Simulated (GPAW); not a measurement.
Entries from a set of simulations; values are calculated unless marked as measured.

A 9-layer slab of Ag(110) in an electric field. The cell holds 9 atoms: 9 Ag. Its edges and angles: a = 4.090 Å, b = 2.892 Å, c = 29.568 Å, α = 90.0°, β = 90.0°, γ = 90.0°. Vacuum lies along c. The calculation used GPAW, PAW setups; slab in vacuum (and 2 further levels or steps) in GPAW 26.7.0, with mode pw, cutoff 400 eV, PBE, k mesh (8, 11), fermi-dirac smearing, smearing width 0.1 eV, nbands 160, dipole on, probe 6.8 Å in one of its runs. The work function, upper and lower face is 4.140 and 4.130 eV and the dipole along the normal is -7.7e-4 e Å. The induced dipole per field is 0.952 e Å per V/Å. The out-of-plane polarisability per area, α/(ε0 A) is 14.6 Å. It took 9 runs, 5.3 h in all on 1 thread of Arm Neoverse V2, shared host (the runs of this entry). The field induces 0.952 e Å per V/Å, a polarisable thickness α/(ε0 A) of 14.6 Å beside 11.7 Å between the outermost nuclei. A perfect conductor would give the distance between its two image planes; a dielectric of thickness t gives t(1 - 1/ε). The measured value for this face is 4.1 eV (as compiled in "Anisotropic work function of elemental crystals", 2019, arxiv:1902.07811); the relaxed upper face lies 0.040 eV over it with PBE. Measured work functions scatter by a tenth of an eV or more between methods. The in-plane lattice was kept as typed, which isn't the functional's own and leaves some strain; spin-orbit coupling and temperature are left out.

[Hosts, paths, dates, database ids (printed as entryN), source tags and the programs' standing remarks are cut or masked in the printed files.]
